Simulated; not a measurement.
Consider InSb (F-43m), space group F-43m.

```yaml
crystal:
  lattice:
    - [0.00000, 3.25937, 3.25937]
    - [3.25937, 0.00000, 3.25937]
    - [3.25937, 3.25937, 0.00000]
  atoms:
    - { symbol: In, position: [0.00000, 0.00000, 0.00000] }
    - { symbol: Sb, position: [0.25000, 0.25000, 0.25000] }
```

Computed with an electronic-structure code: DFT PBEsol, scalar-relativistic, plane waves, PAW. Run with cutoff 420 eV, 14×14×14 k-mesh, Methfessel-Paxton occupations, smearing width 0.2 eV. Where the functional closes the gap at Γ, the partly filled states at that one point of a Γ-centred mesh soften the zone-centre modes by up to a few per cent. With no gap, or one that is small against the smearing, the frequencies hang on the k mesh and the smearing, most of all near Kohn anomalies. A semilocal functional can close a gap that the real compound would have, so the metallic treatment may be an artefact of the level. Spin-orbit coupling is left out, which can matter for the heavy elements here.

Patterns of degenerate modes are one choice out of their space.

Question: Predict the vibrational modes at Γ.

2 atoms give 6 modes, of which three are translations at zero and 3 are optical. In the optical mode the centre of mass rests, so In takes the share M(Sb)/(M(In) + M(Sb)) = 51 % of the kinetic energy. The highest mode in this list at Γ, 172.7 cm⁻¹, has its largest share on In (51 % of the kinetic energy).

Modes at Γ, with each element's share of the kinetic energy:

```csv
mode,frequency (cm⁻¹),symmetry,In %,Sb %
1,0.0,acoustic,49,51
2,0.0,acoustic,49,51
3,0.0,acoustic,49,51
4,172.7,T2,51,49
5,172.7,T2,51,49
6,172.7,T2,51,49
```

Displacements in mode 6 (172.7 cm⁻¹), the largest set to 1:
```
In1  0.00  0.00  1.00
Sb2  0.00  0.00 -0.94
```

Cost of the run (DFPT phonons, PBEsol, InSb, 2 atoms, k-mesh 14×14×14, cutoff 420 eV): 32 s of wall time on 4 threads of Arm Neoverse V1, shared host.

[Logs are printed without paths, hosts, clocks, repeated set-up lines and the standing remarks that a program may print on its own settings, such as how far it seeks lower states.]

[Hosts, paths, dates, database ids (printed as entryN), source tags and the programs' standing remarks are cut or masked in the printed files.]
